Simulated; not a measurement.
System: CaS (Oldhamite).

The database entry behind the starting cell differs from later determinations by our own check (0.1 to 0.3 % short, probably kX units), so it need not match the best structure at ambient conditions.

The structure is cubic, space group Fm-3m (No. 225). Conventional cell: a = 5.686 Å, b = 5.686 Å, c = 5.686 Å, α = 90.00°, β = 90.00°, γ = 90.00°. Ca has 6 S at 2.84 Å nearest. Nearest to S lie 6 Ca at 2.84 Å. Farther neighbours and most contacts between anions are not listed.

```yaml
crystal:
  lattice:
    - [0.00000, 2.84300, 2.84300]
    - [2.84300, 0.00000, 2.84300]
    - [2.84300, 2.84300, 0.00000]
  atoms:
    - { symbol: Ca, position: [0.00000, 0.00000, 0.00000] }
    - { symbol: S, position: [0.50000, 0.50000, 0.50000] }
```

The cell and positions come from the Crystallography Open Database and are kept as given unless a step says otherwise.

Gaps computed with an electronic-structure code without a self-energy: LDA 2.14 eV, PBE 2.35 eV and DDH-PBE0 3.74 eV.

What gap should G0W0 on PBE give (6×6×6 mesh, 295 empty bands, screening to 200 eV, PAW set soft_1 files)?

About 4.19 eV: on its mesh the run moves the gap from 2.35 eV by +1.84 eV. Among the scalar-relativistic levels given, DDH-PBE0 is nearest (−0.45 eV). Bands and cutoff are finite, so the gap is not at the basis limit. The miss can reach some tenths of an eV and take either sign; the mesh is an error of its own.

Measured cost of this study's runs, whether or not they are used above (CaS, 2 atoms, cutoff 420 eV), all on 1 × NVIDIA GB200 (shared by up to 2 runs) with 24 threads of Arm Neoverse V2, shared host:

| run | level | k-mesh | empty bands | screening cutoff | frequencies | wall time |
| --- | --- | --- | --- | --- | --- | --- |
| SCF and bands | PBE | 8×8×8 | – | – | – | 1.8 s |
| G0W0 | PBE | 6×6×6 | 295 | 200 eV | contour deformation | 5.8 s |
| SCF and bands | LDA | 8×8×8 | – | – | – | 1.4 s |
| SCF and bands | dielectric-dependent PBE0 | 4×4×4 | – | – | – | 4.6 s |

[Paths, hosts, dates, memory and timing lines, banners, echoed tables and standing remarks are left out of the program output.]

[Logs are printed without paths, hosts, clocks, repeated set-up lines and the standing remarks that a program may print on its own settings, such as how far it seeks lower states.]

[Runs of the session that timed out or met a known fault of the program may be left out.]

[Cells called generated may have been cut or substituted from an entry of the Crystallography Open Database or the Materials Project.]

[Hosts, paths, dates, database ids (printed as entryN), source tags and the programs' standing remarks are cut or masked in the printed files.]
